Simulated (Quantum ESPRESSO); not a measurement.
# Band extrema and thermoelectric coefficients of CuBiSeO, part 5 of 6

Aim: where do the bands of CuBiSeO have their extrema, how heavy are electrons and holes, and what Seebeck coefficient follows?

Quantum ESPRESSO 7.5; DFT LDA, scalar-relativistic, plane waves, PseudoDojo norm-conserving pseudopotentials.

So far, gap on the ground-state mesh (eV): step 2 (a first look on a coarse mesh) 0.112; step 3 (k-mesh 10×10×4, smearing width 0.002 Ry, SCF threshold 1.00e-12 …) 0.120.

In doubt: a PseudoDojo file used here is known to give poor structures and forces, which bears on pressures, cells, forces and phonons.

### Step 7. Curvature at the band edges

The curvature is taken from levels at small steps around each extremum, in 13 directions and at two step lengths.

Contents of bands.in:

```
 &control
  verbosity = 'high'
    calculation='bands',
    prefix='x',
    outdir='./tmp',
    pseudo_dir='./pseudo',
 /
 &system
  nbnd = 70
    ibrav=0,
    nat=8,
    ntyp=4,
    ecutwfc=92.0,
    occupations='smearing',
    smearing='gaussian',
    degauss=0.002,
 /
 &electrons
  diago_full_acc = .true.
  diago_thr_init = 1.0d-9
    conv_thr=1.0d-12,
    mixing_beta=0.7,
    electron_maxstep=100,
 /
ATOMIC_SPECIES
 Cu     63.5460  Cu.upf
 Bi    208.9804  Bi.upf
 Se     78.9710  Se.upf
 O      15.9990  O.upf
CELL_PARAMETERS angstrom
     3.949713000    0.000000000    0.000000000
     0.000000000    3.949713000    0.000000000
     0.000000000    0.000000000    9.067505000
ATOMIC_POSITIONS crystal
 Cu     0.000000000   0.000000000   0.500000000
 Cu     0.500000000   0.500000000   0.500000000
 Bi     0.000000000   0.500000000   0.860179000
 Bi     0.500000000   0.000000000   0.139821000
 Se     0.500000000   0.000000000   0.672824000
 Se     0.000000000   0.500000000   0.327176000
 O      0.500000000   0.500000000   0.000000000
 O      0.000000000   0.000000000   0.000000000
K_POINTS crystal
 265
   0.000000000  0.000000000 -0.500000000 1
   0.025144654  0.000000000 -0.500000000 1
   0.000000000  0.025144654 -0.500000000 1
   0.000000000  0.000000000 -0.442274470 1
   0.017779955  0.017779955 -0.500000000 1
   0.017779955 -0.017779955 -0.500000000 1
   0.017779955  0.000000000 -0.459181887 1
   0.017779955  0.000000000 -0.540818113 1
      [... 257 more points cut here ...]
```

Launch:

```sh
$ OMP_NUM_THREADS=1 mpirun -n 4 pw.x -nk 4 -in bands.in > bands.out
```

Output:

```text
[banner, memory and clock lines left out]
Program PWSCF v.7.5

     Atomic positions and unit cell read from directory:
     ./tmp/x.save/

     Message from routine setup:
     using ibrav=0 with symmetry is DISCOURAGED, use correct ibrav instead

     G-vector sticks info

     bravais-lattice index     =            0
     lattice parameter (alat)  =       7.4639  a.u.
     unit-cell volume          =     954.5869 (a.u.)^3
     number of atoms/cell      =            8
     number of atomic types    =            4
     number of electrons       =       112.00
     number of Kohn-Sham states=           70
     kinetic-energy cutoff     =      92.0000  Ry
     charge density cutoff     =     368.0000  Ry
     Exchange-correlation= SLA  PW   NOGX NOGC
                           (   1   4   0   0   0   0   0)

     celldm(1)=   7.463876  celldm(2)=   0.000000  celldm(3)=   0.000000
     celldm(4)=   0.000000  celldm(5)=   0.000000  celldm(6)=   0.000000

     crystal axes: (cart. coord. in units of alat)
               a(1) = (   1.000000   0.000000   0.000000 )
               a(2) = (   0.000000   1.000000   0.000000 )
               a(3) = (   0.000000   0.000000   2.295738 )

     reciprocal axes: (cart. coord. in units 2 pi/alat)
               b(1) = (  1.000000  0.000000  0.000000 )
               b(2) = (  0.000000  1.000000  0.000000 )
               b(3) = (  0.000000  0.000000  0.435590 )

     PseudoPot. # 1 for Cu read from file:
     ./pseudo/Cu.upf
     Pseudo is Norm-conserving + core correction, Zval = 19.0
     Using radial grid of 1456 points,  6 beta functions with:
                l(1) =   0
                l(2) =   0
                l(3) =   1
                l(4) =   1
                l(5) =   2
                l(6) =   2

     PseudoPot. # 2 for Bi read from file:
     ./pseudo/Bi.upf
     Pseudo is Norm-conserving + core correction, Zval = 15.0
     Using radial grid of 1454 points,  6 beta functions with:
                l(1) =   0
                l(2) =   0
                l(3) =   1
                l(4) =   1
                l(5) =   2
                l(6) =   2

     PseudoPot. # 3 for Se read from file:
     ./pseudo/Se.upf
     Pseudo is Norm-conserving + core correction, Zval = 16.0
     Using radial grid of 1198 points,  6 beta functions with:
                l(1) =   0
                l(2) =   0
                l(3) =   1
                l(4) =   1
                l(5) =   2
                l(6) =   2

     PseudoPot. # 4 for O  read from file:
     ./pseudo/O.upf
     Pseudo is Norm-conserving + core correction, Zval =  6.0
     Using radial grid of  926 points,  5 beta functions with:
                l(1) =   0
                l(2) =   0
                l(3) =   1
                l(4) =   1
                l(5) =   2

     atomic species   valence    mass     pseudopotential
     Cu               19.00    63.54600     Cu( 1.00)
     Bi               15.00   208.98040     Bi( 1.00)
     Se               16.00    78.97100     Se( 1.00)
     O                 6.00    15.99900     O ( 1.00)

     16 Sym. Ops., with inversion, found ( 8 have fractional translation)

   Cartesian axes

     site n.     atom                  positions (alat units)
         1        Cu     tau(   1) = (   0.0000000   0.0000000   1.1478688  )
         2        Cu     tau(   2) = (   0.5000000   0.5000000   1.1478688  )
         3        Bi     tau(   3) = (   0.0000000   0.5000000   1.9747454  )
         4        Bi     tau(   4) = (   0.5000000   0.0000000   0.3209923  )
         5        Se     tau(   5) = (   0.5000000   0.0000000   1.5446274  )
         6        Se     tau(   6) = (   0.0000000   0.5000000   0.7511103  )
         7        O      tau(   7) = (   0.5000000   0.5000000   0.0000000  )
         8        O      tau(   8) = (   0.0000000   0.0000000   0.0000000  )

   Crystallographic axes

     site n.     atom                  positions (cryst. coord.)
         1        Cu     tau(   1) = (  0.0000000  0.0000000  0.5000000  )
         2        Cu     tau(   2) = (  0.5000000  0.5000000  0.5000000  )
         3        Bi     tau(   3) = (  0.0000000  0.5000000  0.8601790  )
         4        Bi     tau(   4) = (  0.5000000  0.0000000  0.1398210  )
         5        Se     tau(   5) = (  0.5000000  0.0000000  0.6728240  )
         6        Se     tau(   6) = (  0.0000000  0.5000000  0.3271760  )
         7        O      tau(   7) = (  0.5000000  0.5000000  0.0000000  )
         8        O      tau(   8) = (  0.0000000  0.0000000  0.0000000  )

     number of k points=   265  Gaussian smearing, width (Ry)=  0.0020
                       cart. coord. in units 2pi/alat
        k(    1) = (   0.0000000   0.0000000  -0.2177949), wk =   0.0075472
        k(    2) = (   0.0251447   0.0000000  -0.2177949), wk =   0.0075472
        k(    3) = (   0.0000000   0.0251447  -0.2177949), wk =   0.0075472
        k(    4) = (   0.0000000   0.0000000  -0.1926503), wk =   0.0075472
        k(    5) = (   0.0177800   0.0177800  -0.2177949), wk =   0.0075472
        k(    6) = (   0.0177800  -0.0177800  -0.2177949), wk =   0.0075472
        [...]

                       cryst. coord.
        k(    1) = (   0.0000000   0.0000000  -0.5000000), wk =   0.0075472
        k(    2) = (   0.0251447   0.0000000  -0.5000000), wk =   0.0075472
        k(    3) = (   0.0000000   0.0251447  -0.5000000), wk =   0.0075472
        k(    4) = (   0.0000000   0.0000000  -0.4422745), wk =   0.0075472
        k(    5) = (   0.0177800   0.0177800  -0.5000000), wk =   0.0075472
        k(    6) = (   0.0177800  -0.0177800  -0.5000000), wk =   0.0075472
        [...]

     Dense  grid:   113705 G-vectors     FFT dimensions: (  48,  48, 108)

     Dynamical RAM for                 wfc:      15.19 MB

     Dynamical RAM for     wfc (w. buffer):      15.19 MB

     Dynamical RAM for           str. fact:       6.94 MB

     Dynamical RAM for           local pot:       0.00 MB

     Dynamical RAM for          nlocal pot:      29.09 MB

     Dynamical RAM for                qrad:       6.16 MB

     Dynamical RAM for          rho,v,vnew:      10.90 MB

     Dynamical RAM for           G-vectors:       7.37 MB

     Dynamical RAM for          h,s,v(r/c):       0.90 MB

     Dynamical RAM for          <psi|beta>:       0.14 MB

     Dynamical RAM for                 psi:      30.39 MB

     Dynamical RAM for                hpsi:      30.39 MB

     Dynamical RAM for      wfcinit/wfcrot:      30.50 MB

     The potential is recalculated from file :
     ./tmp/x.save/charge-density

     Starting wfcs are   64 randomized atomic wfcs +    6 random wfcs

     Band Structure Calculation
     Davidson diagonalization with overlap

     Computing kpt #:     1  of    67 on this pool

     Computing kpt #:     2  of    67 on this pool

     Computing kpt #:     3  of    67 on this pool

     Computing kpt #:     4  of    67 on this pool

     Computing kpt #:     5  of    67 on this pool

     Computing kpt #:     6  of    67 on this pool

     Computing kpt #:     7  of    67 on this pool

     Computing kpt #:     8  of    67 on this pool

     Computing kpt #:     9  of    67 on this pool

     Computing kpt #:    10  of    67 on this pool

     Computing kpt #:    11  of    67 on this pool

     Computing kpt #:    12  of    67 on this pool

     Computing kpt #:    13  of    67 on this pool

     Computing kpt #:    14  of    67 on this pool

     Computing kpt #:    15  of    67 on this pool

     Computing kpt #:    16  of    67 on this pool

[...]
Computing kpt #:    60  of    67 on this pool

     Computing kpt #:    61  of    67 on this pool

     Computing kpt #:    62  of    67 on this pool

     Computing kpt #:    63  of    67 on this pool

     Computing kpt #:    64  of    67 on this pool

     Computing kpt #:    65  of    67 on this pool

     Computing kpt #:    66  of    67 on this pool

     Computing kpt #:    67  of    67 on this pool

     ethr =  1.00E-09,  avg # of iterations = 36.7

     End of band structure calculation

          k = 0.0000 0.0000-0.2178 ( 14156 PWs)   bands (ev):

   -98.9640 -98.9614 -56.8458 -56.8458 -56.8271 -56.8271 -56.8058 -56.8024
   -35.7670 -35.7670 -35.7670 -35.7670 -35.7668 -35.7668 -35.7553 -35.7552
   -35.7532 -35.7532 -11.6774 -11.5170 -11.5170 -11.5065 -11.5036 -11.4769
   -11.4568 -11.4530 -11.4530 -11.4316  -7.8478  -5.3983  -2.0906  -1.3595
     0.6917   2.8626   5.7539   5.7539   6.9030   8.2526   8.3822   8.3822
     8.4192   8.5473   8.5473   9.0082   9.0082   9.1143   9.1382  10.0673
    10.1163  10.4633  10.5583  10.5583  10.8207  11.2419  11.9544  11.9544
    12.1120  12.3542  14.3274  14.3274  15.5306  16.3264  16.5607  16.5607
    16.9904  17.3068  18.7580  18.7580  19.0012  21.2820

          k = 0.0251 0.0000-0.2178 ( 14186 PWs)   bands (ev):

   -98.9640 -98.9614 -56.8458 -56.8458 -56.8271 -56.8271 -56.8058 -56.8024
   -35.7670 -35.7670 -35.7670 -35.7670 -35.7668 -35.7668 -35.7553 -35.7552
   -35.7532 -35.7532 -11.6772 -11.5169 -11.5169 -11.5063 -11.5034 -11.4769
   -11.4578 -11.4537 -11.4521 -11.4316  -7.8436  -5.4010  -2.0869  -1.3573
     0.6901   2.8545   5.7467   5.7579   6.9139   8.2312   8.3683   8.3820
     8.3833   8.5440   8.5986   8.9913   9.0063   9.1208   9.1402  10.0678
    10.1156  10.4615  10.5330  10.5552  10.8234  11.2576  11.8887  11.9551
    12.1884  12.3792  14.3189  14.3325  15.5504  16.3183  16.5105  16.5522
    17.0559  17.3222  18.7240  18.7474  19.0040  21.3044

          k = 0.0000 0.0251-0.2178 ( 14186 PWs)   bands (ev):

[...]
17.0559  17.3222  18.7240  18.7474  19.0040  21.3044

          k = 0.0000 0.0000-0.1927 ( 14168 PWs)   bands (ev):

[...]
16.9203  17.3258  18.7624  18.7624  19.0513  21.2423

     [... levels at further points cut ...]
          k = 0.2051 0.1470-0.0290 ( 14237 PWs)   bands (ev):

   -98.9637 -98.9618 -56.8461 -56.8402 -56.8327 -56.8268 -56.8053 -56.8028
   -35.7671 -35.7670 -35.7670 -35.7670 -35.7668 -35.7668 -35.7552 -35.7551
   -35.7533 -35.7532 -11.6647 -11.5283 -11.5109 -11.5083 -11.4877 -11.4862
   -11.4721 -11.4598 -11.4495 -11.4376  -7.4477  -5.6377  -1.5831  -1.3696
     0.5959   2.1409   5.4478   6.4365   6.7610   7.3664   7.4463   7.8743
     8.3106   8.5263   8.6462   8.7610   8.9675   9.3080   9.4394   9.9245
    10.0403  10.2511  10.3069  10.3224  10.9632  11.2265  11.3930  11.9728
    13.1402  13.9516  14.1441  14.7212  15.3154  15.4782  16.4931  16.8167
    16.9629  18.1170  18.9678  19.3454  19.5502  21.1011

     XML data file, pseudopotentials, collected wavefunctions
```

It took 13 min on 4 MPI ranks of Arm Neoverse V1, shared host; peak memory 0.18 GiB; 50 min of CPU time.

Numbers from this step:

```yaml
gap: 0.117 eV
least_direct_gap_at_the_extrema: 0.1576 eV
```

Principal masses from central differences at 0.008 and 0.03 1/Å; none where several bands meet, where no mass tensor could be fitted or where the gap at the point is too small for a parabola; 0.04 and 0.08 1/Å away from Γ, extrapolated to zero step, since the plane-wave count jumps with k. Band extrema:

```
      band             point      k1      k2   k3  valleys in the zone  degeneracy  E - E_VBM (eV)  direct gap there (eV)  m1 (m_e)  m2 (m_e)  m3 (m_e)  DOS mass of one valley (m_e)  conductivity mass (m_e)  non-parabolicity (1/eV)
conduction                 Z       0       0  0.5                    1           1           0.117                 0.1576    0.0703    0.0703      0.23                         0.104                   0.0915                      2.2
conduction                 Γ       0       0    0                    1           1          0.2243                 0.5964     0.179     0.179       1.6                         0.371                    0.254                        -
conduction  (0.34,0.34,-0.5)  0.3373  0.3373  0.5                    4           1          0.5557                  1.198     0.189     0.196     0.411                         0.248                    0.234                        -
   valence     (0,0.27,-0.5)       0  0.2658  0.5                    4           1               0                  1.546     0.357      1.16      3.89                          1.17                    0.766                        -
   valence          Γ-M 0.35   0.176   0.176    0                    4           1         -0.0118                  1.107     0.202      1.05      6.33                           1.1                    0.495                        -
```

Cartesian directions of the cell. Directional masses, by row:

```
      band             point  branch from the edge  offset from the edge (eV)  m along 100 (m_e)  m along 010 (m_e)  m along 001 (m_e)  m along 110 (m_e)  m along 101 (m_e)  m along 011 (m_e)  m along 111 (m_e)
conduction                 Z                     1                          0             0.0722             0.0722              0.252             0.0701              0.107              0.107             0.0898
conduction                 Γ                     1                          0              0.179              0.179               1.61              0.179              0.321              0.321              0.254
conduction  (0.34,0.34,-0.5)                     1                          0              0.265              0.265              0.189              0.196              0.221              0.221              0.194
   valence     (0,0.27,-0.5)                     1                          0              0.358               3.95               1.16              0.652              0.546                1.8              0.765
   valence          Γ-M 0.35                     1                          0               0.39               0.39               1.05              0.202              0.571              0.571              0.277
```

The refined gap is 0.117 eV, 3 meV under the value on the ground-state mesh, which misses an extremum. Spin–orbit coupling is left out, and with these heavy atoms it can move the edges and change the masses.

(Continued in part 6 of 6.)

[Launcher and loader lines and one remark on files are left out of these logs.]

[Logs are printed without paths, hosts, clocks, repeated set-up lines and the standing remarks that a program may print on its own settings, such as how far it seeks lower states.]

[Hosts, paths, dates, database ids (printed as entryN), source tags and the programs' standing remarks are cut or masked in the printed files.]
